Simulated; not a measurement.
Entries from a set of simulations; values are calculated unless marked as measured.

### NbB2 (P6/mmm): Migdal–Eliashberg transition temperature

The structure is hexagonal, space group P6/mmm (No. 191). The conventional cell has a = 3.092 Å, b = 3.092 Å, c = 3.295 Å, α = 90.00°, β = 90.00°, γ = 120.00°. Nearest to Nb lie 12 B at 2.43 Å. B has 3 B at 1.79 Å and 6 Nb at 2.43 Å nearest. Farther neighbours are not listed.

```
Nb B
1.0
     3.09241    0.00000    0.00000
    -1.54620    2.67810    0.00000
     0.00000    0.00000    3.29528
Nb B
1 2
Direct
  0.00000 0.00000 0.00000
  0.33333 0.66667 0.50000
  0.66667 0.33333 0.50000
```

| Quantity | Value |
| --- | --- |
| method | DFT PBEsol, scalar-relativistic, plane waves, PAW |
| program | unnamed code |
| settings of one run | cutoff 420 eV, 12×12×9 k-mesh, Methfessel-Paxton occupations, smearing width 0.2 eV, 18×18×12 scattering mesh, 3×3×3 q-mesh |
| cost | 7 runs, 6 min in all on 8 threads of Arm Neoverse V1, shared host (the runs of this entry) |
| notes | The resistivity is not converged: the component that moves most changes by 33 % between the two finest meshes at 300 K. By the run’s own test λ is not converged in the fine mesh: it moves by 4 % between the two finest, and by up to 17 % in the other runs. The run’s transport test calls it not converged in the mesh; ρ(300 K) moves by 33 % in the component that moves most. μ* is a typed number, phonons are harmonic, and spin fluctuations are left out; at μ* = 0.13 McMillan’s formula turns 1 % in λ into about 3.1 % in Tc. |
| meshes | q 3×3×3, k 12×12×9, scattering 18×18×12 |
| coupling constant λ | 0.676 |
| log mean phonon energy ħω_log | 32.7 meV |
| Allen–Dynes Tc at μ* = 0.1 | 12.6 K |
| Allen–Dynes Tc at μ* = 0.13 | 9.44 K |
| anisotropic Eliashberg Tc at μ* = 0.1 | 11.9 K |
| anisotropic Eliashberg Tc at μ* = 0.13 | 8.79 K |

In the last run (PBEsol, q 3×3×3, k 12×12×9, scattering 18×18×12), with λ = 0.68 and ħω_log = 32.7 meV, Tc at μ* = 0.13 is 9.1 K by McMillan's formula, 9.4 K by Allen and Dynes's and 8.8 K by the anisotropic Eliashberg equations. Raising μ* from 0.10 to 0.16 lowers the Allen–Dynes value from 13 to 6.7 K.

[Logs are printed without paths, hosts, clocks, repeated set-up lines and the standing remarks that a program may print on its own settings, such as how far it seeks lower states.]

[Hosts, paths, dates, database ids (printed as entryN), source tags and the programs' standing remarks are cut or masked in the printed files.]
